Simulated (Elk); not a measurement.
Planning a run of Elk 11.2.3 (patched build) on KI (Pm-3m). The input:

```
tasks
  180

xctype
  3

rgkmax
  8.5

gmaxvr
  18.0

lmaxapw
  10

lmaxo
  8

nxlo
  2

lorbcnd
  .true.

autolinengy
  .true.

tshift
  .false.

ngridk
  4 4 4

vkloff
  0.05 0.15 0.25

nempty
  10

swidth
  0.00551

scissor
  0.07778

gmaxrf
  2.5

wplot
  289 100 0
  0.0 0.5318

optcomp
  1 1
  2 2
  3 3

sppath
  './'

avec
  8.1091864343 0.0000000000 0.0000000000
  0.0000000000 8.1091864343 0.0000000000
  0.0000000000 0.0000000000 8.1091864343

atoms
  2
  'K.in'
  1
  0.0000000000 0.0000000000 0.0000000000
  'I.in'
  1
  0.5000000000 0.5000000000 0.5000000000
```

```sh
OMP_NUM_THREADS=4 elk > log
```

Q: How long will it take on 4 threads of Arm Neoverse V2, shared host, and how much memory?

It took 2.1 min; on shared hardware allow 62 s to 4.1 min. Peak host memory was 0.18 GiB.

[Paths, hosts, dates, memory and timing lines, banners, echoed tables and standing remarks are left out of the program output.]

[Logs are printed without paths, hosts, clocks, repeated set-up lines and the standing remarks that a program may print on its own settings, such as how far it seeks lower states.]

[Runs of the session that timed out or met a known fault of the program may be left out.]

[Hosts, paths, dates, database ids (printed as entryN), source tags and the programs' standing remarks are cut or masked in the printed files.]
